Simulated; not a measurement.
## V_S (site 2) in SrAl2S4 (Cccm), charge +2

How does the lattice of SrAl2S4 (Cccm) respond to V_S (site 2) at charge +2, and which states lie at the filling edge? The model is a cell of 56 host atoms with 1 S taken out.

Method: plane-wave PAW DFT, PBEsol; relaxation and single points of a defect supercell at fixed charge in a uniform background.

## (1) The structure

The cell holds 55 atoms: 8 Sr, 16 Al and 31 S. Cell: a = 14.695 Å, b = 11.978 Å, c = 11.937 Å, α = 75.8°, β = 52.2°, γ = 52.0°. It derives from SrAl2S4 (space group Cccm). Nearest the centre at fractional (0.417, 0.417, 0.833): Al14 at 2.27 Å, Al12 at 2.27 Å, Sr8 at 3.11 Å, Sr6 at 3.11 Å, S48 at 3.44 Å, S49 at 3.45 Å, S52 at 3.45 Å, S30 at 3.75 Å. The cell carries charge +2.

Screening for the image-charge correction: ε∞ = (5.15, 4.65, 4.64), ε0 = (9.32, 8.46, 7.92), computed on the host (DFPT, PBEsol).

The cell's shortest repeat is 11.8 Å.

## (2) Geometry, PBEsol

The atoms start from small random displacements, which break the site symmetry. Forces are taken at the zone centre alone. The cell holds 2 electrons fewer than the neutral one, with a uniform background that keeps it neutral on the whole.

A first try with fixed occupations did not converge (60 cycles in all, 17 s). This run has a Fermi–Dirac width of 0.01 eV.

qp2.relax_smeared/input.yaml reads:

```yaml
crystal:
  lattice:
    - [0.0, 10.36681651, 10.41477529]
    - [5.9170856, 0.0, 10.41477529]
    - [5.9170856, 10.36681651, 0.0]
  atoms:
    - { symbol: Sr, position: [0.375, 0.875, 0.125] }
    - { symbol: Sr, position: [0.375, 0.875, 0.625] }
    - { symbol: Sr, position: [0.875, 0.375, 0.125] }
    - { symbol: Sr, position: [0.875, 0.375, 0.625] }
    - { symbol: Sr, position: [0.125, 0.625, 0.375] }
    - { symbol: Sr, position: [0.125, 0.625, 0.875] }
    - { symbol: Sr, position: [0.625, 0.125, 0.375] }
    - { symbol: Sr, position: [0.625, 0.125, 0.875] }
    - { symbol: Al, position: [0.11860937, 0.88139063, 0.11981371] }
    - { symbol: Al, position: [0.11860937, 0.88139063, 0.61981371] }
    - { symbol: Al, position: [0.61860937, 0.38139063, 0.11981371] }
    - { symbol: Al, position: [0.61860937, 0.38139063, 0.61981371] }
    - { symbol: Al, position: [0.38139063, 0.61860937, 0.38018629] }
    - { symbol: Al, position: [0.38139063, 0.61860937, 0.88018629] }
    - { symbol: Al, position: [0.88139063, 0.11860937, 0.38018629] }
    - { symbol: Al, position: [0.88139063, 0.11860937, 0.88018629] }
    - { symbol: Al, position: [0.36981371, 0.13018629, 0.36860937] }
    - { symbol: Al, position: [0.36981371, 0.13018629, 0.86860937] }
    - { symbol: Al, position: [0.86981371, 0.63018629, 0.36860937] }
    - { symbol: Al, position: [0.86981371, 0.63018629, 0.86860937] }
    - { symbol: Al, position: [0.13018629, 0.36981371, 0.13139063] }
    - { symbol: Al, position: [0.13018629, 0.36981371, 0.63139063] }
    - { symbol: Al, position: [0.63018629, 0.86981371, 0.13139063] }
    - { symbol: Al, position: [0.63018629, 0.86981371, 0.63139063] }
    - { symbol: S, position: [0.32363617, 0.67636383, 0.09106716] }
    - { symbol: S, position: [0.32363617, 0.67636383, 0.59106716] }
    - { symbol: S, position: [0.82363617, 0.17636383, 0.09106716] }
    - { symbol: S, position: [0.82363617, 0.17636383, 0.59106716] }
    - { symbol: S, position: [0.17636383, 0.82363617, 0.40893284] }
    - { symbol: S, position: [0.17636383, 0.82363617, 0.90893284] }
    - { symbol: S, position: [0.67636383, 0.32363617, 0.40893284] }
    - { symbol: S, position: [0.67636383, 0.32363617, 0.90893284] }
    - { symbol: S, position: [0.34106716, 0.15893284, 0.07363617] }
    - { symbol: S, position: [0.34106716, 0.15893284, 0.57363617] }
    - { symbol: S, position: [0.84106716, 0.65893284, 0.07363617] }
    - { symbol: S, position: [0.84106716, 0.65893284, 0.57363617] }
    - { symbol: S, position: [0.15893284, 0.34106716, 0.42636383] }
    - { symbol: S, position: [0.15893284, 0.34106716, 0.92636383] }
    - { symbol: S, position: [0.65893284, 0.84106716, 0.42636383] }
    - { symbol: S, position: [0.65893284, 0.84106716, 0.92636383] }
    - { symbol: S, position: [0.41743095, 0.91743095, 0.33256905] }
    - { symbol: S, position: [0.41743095, 0.91743095, 0.83256905] }
    - { symbol: S, position: [0.91743095, 0.41743095, 0.33256905] }
    - { symbol: S, position: [0.91743095, 0.41743095, 0.83256905] }
    - { symbol: S, position: [0.08256905, 0.08256905, 0.16743095] }
    - { symbol: S, position: [0.08256905, 0.08256905, 0.66743095] }
    - { symbol: S, position: [0.58256905, 0.58256905, 0.16743095] }
    - { symbol: S, position: [0.58256905, 0.58256905, 0.66743095] }
    - { symbol: S, position: [0.08256905, 0.58256905, 0.16743095] }
    - { symbol: S, position: [0.08256905, 0.58256905, 0.66743095] }
    - { symbol: S, position: [0.58256905, 0.08256905, 0.16743095] }
    - { symbol: S, position: [0.58256905, 0.08256905, 0.66743095] }
    - { symbol: S, position: [0.41743095, 0.41743095, 0.33256905] }
    - { symbol: S, position: [0.41743095, 0.41743095, 0.83256905] }
    - { symbol: S, position: [0.91743095, 0.91743095, 0.33256905] }
    - { symbol: S, position: [0.91743095, 0.91743095, 0.83256905] }
  supercell: [1, 1, 1]
  defects: [{ vacancy: 53 }]
total_charge: 2
basis:
  ecutwfc: 420
  xc_grid: 2
hamiltonian:
  xc: pbesol
kpoints:
  mp_grid: { grid: [1, 1, 1] }
scf:
  occupations: { method: fermi_dirac, width: 0.01 }
  max_iter: 60
output:
  forces: true
  charged_corrections: { epsilon: [5.15, 4.65, 4.64], static_epsilon: [9.32, 8.46, 7.92] }
relax:
  f_tol: 0.02
  max_steps: 80
  random_displacement: { seed: 7978 }
checkpoint:
  write: "../qp2.relax_smeared.run"
  compress: false
  write_wavefunctions: true
  write_every: 100000
```

On the command line:

```bash
$ dft run input.yaml --threads 4 --pin off --max-ram 6594MiB --backend cpu --events-out ev --progress --plain --runs-dir out
```

Numbers of over 12 decimals in the logs are rounded to 6 here.

What it wrote:

```text
[... repeated set-up lines and file paths are left out, and long positions are rounded to six places ...]
Engine: dft, aarch64-unknown-linux-gnu
Pseudopotentials: kind: paw
Pseudopotential: Sr, paw, valence charge 10, recommended cutoff 420 eV (normal), Sr.paw
Pseudopotential: Al, paw, valence charge 3, recommended cutoff 420 eV (normal), Al.paw
Pseudopotential: S, paw, valence charge 6, recommended cutoff 420 eV (normal), S.paw
Functional definition: PBEsol
  exchange = pbesol_x
  correlation = pbesol_c
Crystal: 55 atoms, lattice volume = 1277.713 Å³
Basis set: ecut = 420 eV, 24919 PW (Γ), exchange–correlation on 200×162×160 points (8 copies of the dense FFT grid, shifted against one another)
Bands: 211, of which v1, the nominal top of the filled ones, is band 156 counted from 1 (155 counted from 0)
Symmetry: 1 space group operations
k-points: 1
Non-local potential: Sr, projectors of the file, l = 0: 3, l = 1: 2, l = 2: 2
Non-local potential: Al, projectors of the file, l = 0: 2, l = 1: 2, l = 2: 1
Non-local potential: S, projectors of the file, l = 0: 2, l = 1: 2, l = 2: 2
PAW form: soft (Blöchl's): semilocal exchange-correlation on the pseudo side does not see the compensation charge
PAW frozen core: Sr, regenerated for the run's functional, and the local potential with it (the file was generated under x = pbe(κ = 0.804, μ = 0.219515), c = pbe(β = 0.066725))
PAW frozen core: Al, regenerated for the run's functional, and the local potential with it (the file was generated under x = pbe(κ = 0.804, μ = 0.219515), c = pbe(β = 0.066725))
PAW frozen core: S, regenerated for the run's functional, and the local potential with it (the file was generated under x = pbe(κ = 0.804, μ = 0.219515), c = pbe(β = 0.066725))
PAW one-centre angular grid: Sr, 110 points (default); XC on 64 Gauss nodes
PAW one-centre angular grid: Al, 110 points (default); XC on 64 Gauss nodes
PAW one-centre angular grid: S, 110 points (default); XC on 64 Gauss nodes
Initial density: superposition of atomic densities (neutral atoms scaled as one to the charged cell's electrons: chi_scale 0, normalization atom), corrected by the library's trained network
Initial wavefunctions: pseudopotential atomic-orbital guess
Functional: x = pbesol(κ = 0.804, μ = 0.123457), c = pbesol(β = 0.046)
SCF iter   1: F=—  HF=-63851.591628 eV  |F-HF|=—  |Δ(HF+E_count)|=         —  Δρ=8.96e-3  dr2=6.63e0  ethr=1.77e-3  ⟨swp⟩=8.0  Hψ=1132  notcnv=0  defer=37
preconditioner: auto → Resta (q_TF=auto, 2.157 Å⁻¹)  ε∞=3.5  [insulator: Δε(μ)=1.367 eV  Ē_g=11.307 eV  σ=0.010 eV  W_gap=1.00  n_scr=192 (ndim 8)  ℏωp=17.9 eV  f_vac=0.038  D(μ)=0.00/eV (n_scr^D=0)  ε∞_Penn≈3.5]
SCF iter   2: F=—  HF=-63849.933170 eV  |F-HF|=—  |Δ(HF+E_count)|=    1.66e0  Δρ=4.95e-3  dr2=1.30e0  ethr=1.77e-3  ⟨swp⟩=3.0  Hψ=259  notcnv=0  defer=47
SCF iter   3: F=—  HF=-63850.431378 eV  |F-HF|=—  |Δ(HF+E_count)|=   4.98e-1  Δρ=9.38e-3  dr2=6.57e0  ethr=4.17e-4  ⟨swp⟩=4.0  Hψ=309  notcnv=0  defer=47  recentre
SCF iter   4: F=—  HF=-63849.771904 eV  |F-HF|=—  |Δ(HF+E_count)|=   6.59e-1  Δρ=3.26e-3  dr2=7.53e-1  ethr=4.17e-4  ⟨swp⟩=3.0  Hψ=259  notcnv=0  defer=46
SCF iter   5: F=—  HF=-63849.724526 eV  |F-HF|=—  |Δ(HF+E_count)|=   4.74e-2  Δρ=3.65e-3  dr2=8.98e-1  ethr=2.41e-4  ⟨swp⟩=3.0  Hψ=175  notcnv=0  defer=46
SCF iter   6: F=—  HF=-63849.708995 eV  |F-HF|=—  |Δ(HF+E_count)|=   1.55e-2  Δρ=1.64e-3  dr2=2.03e-1  ethr=2.41e-4  ⟨swp⟩=1.0  Hψ=243  notcnv=0  defer=46
SCF iter   7: F=—  HF=-63849.707743 eV  |F-HF|=—  |Δ(HF+E_count)|=   1.25e-3  Δρ=1.57e-3  dr2=1.93e-1  ethr=6.52e-5  ⟨swp⟩=2.0  Hψ=166  notcnv=0  defer=47
SCF iter   8: F=—  HF=-63849.702736 eV  |F-HF|=—  |Δ(HF+E_count)|=   5.01e-3  Δρ=5.06e-4  dr2=1.79e-2  ethr=6.18e-5  ⟨swp⟩=1.0  Hψ=164  notcnv=0  defer=47
SCF iter   9: F=—  HF=-63849.703589 eV  |F-HF|=—  |Δ(HF+E_count)|=   8.54e-4  Δρ=8.63e-4  dr2=6.29e-2  ethr=5.75e-6  ⟨swp⟩=2.0  Hψ=165  notcnv=0  defer=47
SCF iter  10: F=—  HF=-63849.702254 eV  |F-HF|=—  |Δ(HF+E_count)|=   1.34e-3  Δρ=2.72e-4  dr2=3.53e-3  ethr=5.75e-6  ⟨swp⟩=1.0  Hψ=164  notcnv=0  defer=47
SCF iter  11: F=—  HF=-63849.703300 eV  |F-HF|=—  |Δ(HF+E_count)|=   1.05e-3  Δρ=1.53e-4  dr2=1.06e-3  ethr=1.13e-6  ⟨swp⟩=1.0  Hψ=211  notcnv=0  defer=47
SCF iter  12: F=—  HF=-63849.703183 eV  |F-HF|=—  |Δ(HF+E_count)|=   1.17e-4  Δρ=3.38e-5  dr2=5.54e-5  ethr=3.39e-7  ⟨swp⟩=1.0  Hψ=164  notcnv=0  defer=47
SCF iter  13: F=-63849.703177 eV  HF=-63849.703178 eV  |F-HF|=1.56e-6  |Δ(HF+E_count)|=   4.57e-6  Δρ=5.97e-6  dr2=1.82e-6  ethr=3.21e-9  ⟨swp⟩=3.0  Hψ=635  notcnv=0
SCF 1 converged in 13 iterations: F = -63849.703177 eV  dr2 = 1.82e-6
  greatest PAW one-centre occupation: 0.986 electrons in one spin orbital (limit 2), on the Sr atom at site 5 (counted from 0), in its partial waves of l = 0
relax step   1: F+E_penalty+E_count = -63849.70317662 eV  Δ(F+E_penalty+E_count) = +0.000e0 eV  max|allowed force component| = 1.800e0 eV/Å  Δτ_max = 0.0000 Å  (13 SCF iters, dr2 threshold 1.00e-5 eV, accepted)
[... the SCF cycles and remarks between the steps are left out from here to the last step ...]
relax step   2: F+E_penalty+E_count = -63851.38723885 eV  Δ(F+E_penalty+E_count) = -1.684e0 eV  max|allowed force component| = 1.754e0 eV/Å  Δτ_max = 0.1963 Å  (7 SCF iters, dr2 threshold 1.00e-4 eV, accepted)
relax step   3: F+E_penalty+E_count = -63852.14763551 eV  Δ(F+E_penalty+E_count) = -7.604e-1 eV  max|allowed force component| = 7.329e-1 eV/Å  Δτ_max = 0.1948 Å  (6 SCF iters, dr2 threshold 1.00e-4 eV, accepted)
relax step   4: F+E_penalty+E_count = -63852.43645579 eV  Δ(F+E_penalty+E_count) = -2.888e-1 eV  max|allowed force component| = 4.571e-1 eV/Å  Δτ_max = 0.1949 Å  (6 SCF iters, dr2 threshold 9.37e-5 eV, accepted)
relax step   5: F+E_penalty+E_count = -63852.59081786 eV  Δ(F+E_penalty+E_count) = -1.544e-1 eV  max|allowed force component| = 2.757e-1 eV/Å  Δτ_max = 0.2000 Å  (6 SCF iters, dr2 threshold 3.65e-5 eV, accepted)
relax step   6: F+E_penalty+E_count = -63852.74053904 eV  Δ(F+E_penalty+E_count) = -1.497e-1 eV  max|allowed force component| = 2.235e-1 eV/Å  Δτ_max = 0.1918 Å  (6 SCF iters, dr2 threshold 2.76e-5 eV, accepted)
relax step   7: F+E_penalty+E_count = -63852.85560109 eV  Δ(F+E_penalty+E_count) = -1.151e-1 eV  max|allowed force component| = 1.503e-1 eV/Å  Δτ_max = 0.1944 Å  (6 SCF iters, dr2 threshold 1.82e-5 eV, accepted)
relax step   8: F+E_penalty+E_count = -63852.86041367 eV  Δ(F+E_penalty+E_count) = -4.813e-3 eV  max|allowed force component| = 1.299e-1 eV/Å  Δτ_max = 0.1279 Å  (6 SCF iters, dr2 threshold 1.02e-5 eV, accepted)
relax step   9: F+E_penalty+E_count = -63852.87813433 eV  Δ(F+E_penalty+E_count) = -1.772e-2 eV  max|allowed force component| = 6.995e-2 eV/Å  Δτ_max = 0.0418 Å  (5 SCF iters, dr2 threshold 7.64e-6 eV, accepted)
relax step  10: F+E_penalty+E_count = -63852.88037792 eV  Δ(F+E_penalty+E_count) = -2.244e-3 eV  max|allowed force component| = 1.677e-2 eV/Å  Δτ_max = 0.0198 Å  (5 SCF iters, dr2 threshold 1.42e-6 eV, accepted)
iter 1 solved again at ethr=1.15e-10 eV; its pass at ethr=3.10e-3 eV (dr2=3.59e-7 eV) is discarded
SCF iter   1: F=—  HF=-63852.880399 eV  |F-HF|=—  |Δ(HF+E_count)|=         —  Δρ=3.63e-6  dr2=3.59e-7  ethr=1.15e-10  ⟨swp⟩=1.0  Hψ=587  notcnv=0  defer=48
SCF iter   2: F=—  HF=-63852.880378 eV  |F-HF|=—  |Δ(HF+E_count)|=   2.07e-5  Δρ=2.04e-6  dr2=1.19e-7  ethr=1.15e-10  ⟨swp⟩=2.0  Hψ=255  notcnv=0  defer=48
SCF iter   3: F=-63852.880378 eV  HF=-63852.880378 eV  |F-HF|=3.72e-8  |Δ(HF+E_count)|=   1.71e-7  Δρ=8.67e-7  dr2=2.82e-8  ethr=3.21e-11  ⟨swp⟩=4.0  Hψ=601  notcnv=0
SCF 11 converged in 3 iterations: F = -63852.880378 eV  dr2 = 2.82e-8
relax step  11: F+E_penalty+E_count = -63852.88037806 eV  Δ(F+E_penalty+E_count) = -1.396e-7 eV  max|allowed force component| = 1.680e-2 eV/Å  Δτ_max = 0.0000 Å  (3 SCF iters, accepted)
NSCF: frozen V_eff on 1 k-points
the band table was solved once a step of the walk had ended and its energy, with any forces and stress, was formed, with the checks that follow a solve (1069 applications of the Hamiltonian). They found nothing against the state; [...]
SCF converged after 3 iterations
Free energy (F): -63852.880378 eV
Harris-Foulkes:  -63852.880378 eV  (|F-HF|=3.72e-8)
Internal energy: -63852.880378 eV  (E = F + TS)
E sigma→0 (E₀):  -63852.880378 eV
Fermi energy:    5.933219 eV
--- Per-component energies (eV) ---
  E_band       = -1035.748025
  E_kinetic    = 5657.346495
  E_local      = -10789.733222  (includes V_loc(G=0)·N_el)
  E_nonlocal   = 2670.133840
  E_hartree    = 3223.309192
  E_xc         = -4988.415904
  E_vxc        = -4473.665848  (∫ρ·V_xc dr)
  E_paw        = -46542.369981  (= ΣΔE_a)
  E_vpaw       = -546.446089  (= ΣTr[D̂ρ^β])
  E_aug_tail   = -0.000002  (compensation charges beyond the density's cutoff)
  E_ewald      = -13086.452228
  E_core_change = 3.301432  (= ΣΔE_core)
  E_smearing   = -0.000000  (= −TS)
  E_closure    = -0.000000  (closes the sum)
  E_deformation_potential = 24.214091  (in the stress; not in F)
  Σ components = -63852.880378   (vs F -63852.880378, Δ=0.00e0)
--- Forces (eV/Å), atoms counted from 1 ---
  atom   1  Sr     0.00288422     0.00032100     0.00635747
  atom   2  Sr    -0.00050991     0.00040469     0.00647193
  [... 3 atoms left out ...]
  atom   6  Sr     0.00051454     0.00178931    -0.00597580
  [... 1 atom left out ...]
  atom   8  Sr    -0.00305700    -0.00118369    -0.00356213
  [... 3 atoms left out ...]
  atom  12  Al     0.01680350    -0.00018344     0.01022436
  [... 1 atom left out ...]
  atom  14  Al    -0.01563113    -0.00043501     0.01129674
  [... 6 atoms left out ...]
  atom  21  Al    -0.00005046    -0.00175043    -0.00225540
  [... 6 atoms left out ...]
  atom  28  S      0.00039593    -0.00113210     0.00047699
  [... 1 atom left out ...]
  atom  30  S     -0.00140683     0.00211865    -0.00048256
  [... 17 atoms left out ...]
  atom  48  S     -0.00170180    -0.00092692    -0.00758859
  atom  49  S      0.00152297     0.00203910     0.00191494
  [... 2 atoms left out ...]
  atom  52  S     -0.00073327     0.00026857     0.00026941
  [... 3 atoms left out ...]
  max |Σ_I F_I| component: 4.60e-5 eV/Å
--- Charged-cell corrections in eV (Makov–Payne, q = +2.000 e, ε = [9.320, 8.460, 7.920]) ---
  F (periodic)     = -63852.880378  (uncorrected; the corrections below are reported, never added to it)
  E_corr1          = +0.892876  (monopole, q²α_M/2ε̄L, of the cell on which ε is isotropic)
  F Makov-Payne    = -63851.987502  (F + E_corr1; no measured alignment; for a localised charge, not one spread in a band: unchecked)
  no potential alignment in this run, which stands beside a crystal: run the host's input off dft write-host-input, and read the two finished runs by dft place-levels (neither reads a slab, a wire or a sheet, whose cell leaves a vacuum)
--- Band table (eV) ---
  k-point 0: bands = ["-29.4207", "-29.4196", "-29.1132", "-29.1122", [... 203 left out ...] "10.4767", "10.4940", "10.5059", "10.5375"]
--- Relaxed structure (11 steps of the walk, 11 accepted, 0 SCFs on fresh bases) ---
  F+E_penalty+E_count = -63852.88037806 eV   max|allowed force component| = 1.680e-2 eV/Å
  atoms:
    - { symbol: Sr, position: [0.366731, 0.876451, 0.141965] }
    - { symbol: Sr, position: [0.371356, 0.881701, 0.610934] }
    [... 3 atoms left out ...]
    - { symbol: Sr, position: [0.108301, 0.636537, 0.884579] }
    [... 1 atom left out ...]
    - { symbol: Sr, position: [0.636234, 0.108504, 0.871460] }
    [... 3 atoms left out ...]
    - { symbol: Al, position: [0.710644, 0.388776, 0.525778] }
    [... 1 atom left out ...]
    - { symbol: Al, position: [0.388591, 0.710746, 0.875563] }
    [... 6 atoms left out ...]
    - { symbol: Al, position: [0.125663, 0.361946, 0.134534] }
    [... 6 atoms left out ...]
    - { symbol: S, position: [0.826598, 0.181396, 0.585992] }
    [... 1 atom left out ...]
    - { symbol: S, position: [0.181243, 0.826756, 0.906690] }
    [... 17 atoms left out ...]
    - { symbol: S, position: [0.594542, 0.594636, 0.655829] }
    - { symbol: S, position: [0.080994, 0.571720, 0.169948] }
    [... 2 atoms left out ...]
    - { symbol: S, position: [0.571609, 0.081080, 0.678020] }
    [... 3 atoms left out ...]
```

Wall time 53 s (4 threads of Arm Neoverse V2, shared host); peak memory 1.3 GiB; 3.3 min of CPU time.

The steps of the relaxation:

```
step  energy less that of the first step (eV)  largest force component (eV/Å)
   1                                   0.0000                          1.8005
   2                                  -1.6841                          1.7543
   3                                  -2.4445                          0.7329
   4                                  -2.7333                          0.4571
   5                                  -2.8876                          0.2757
   6                                  -3.0374                          0.2235
   7                                  -3.1524                          0.1503
   8                                  -3.1572                          0.1299
   9                                  -3.1750                          0.0699
  10                                  -3.1772                          0.0168
  11                                  -3.1772                          0.0168
```

The atoms that moved most (Å, from the sites as typed, ahead of the random displacement, the mean shift of all atoms taken out):

```
atom      dx      dy      dz  length
Al12  -0.515  -0.024   1.036   1.157
Al14   0.515   0.024   1.035   1.156
 S48   0.000   0.001   0.251   0.251
 Sr4   0.046   0.187   0.032   0.195
 Sr2  -0.046  -0.187   0.032   0.195
 Sr3  -0.107  -0.088  -0.070   0.155
 Sr1   0.107   0.087  -0.071   0.155
 Sr6   0.123  -0.077  -0.053   0.154
```

The largest force component ends at 0.0168 eV/Å, within the tolerance of 0.02 eV/Å. The energy fell by 3.18 eV, counted from the randomly displaced start.

The atoms nearest to the centre after the run:

```
atom  distance (Å)
 Sr6         3.249
 Sr8         3.251
Al12         3.399
Al14         3.401
 S52         3.469
 S49         3.473
 S48         3.690
 S28         3.775
 S30         3.776
 S26         3.818
 S32         3.824
```

(Continued in part 2 of 2.)

[Logs are printed without paths, hosts, clocks, repeated set-up lines and the standing remarks that a program may print on its own settings, such as how far it seeks lower states.]

[Hosts, paths, dates, database ids (printed as entryN), source tags and the programs' standing remarks are cut or masked in the printed files.]

[A defect's name tells the site on which it was built; relaxed atoms can leave that site.]

[For some hosts the program warned that the k-mesh of the response run may be too coarse for force constants and the static dielectric constant; such warnings are not shown here.]
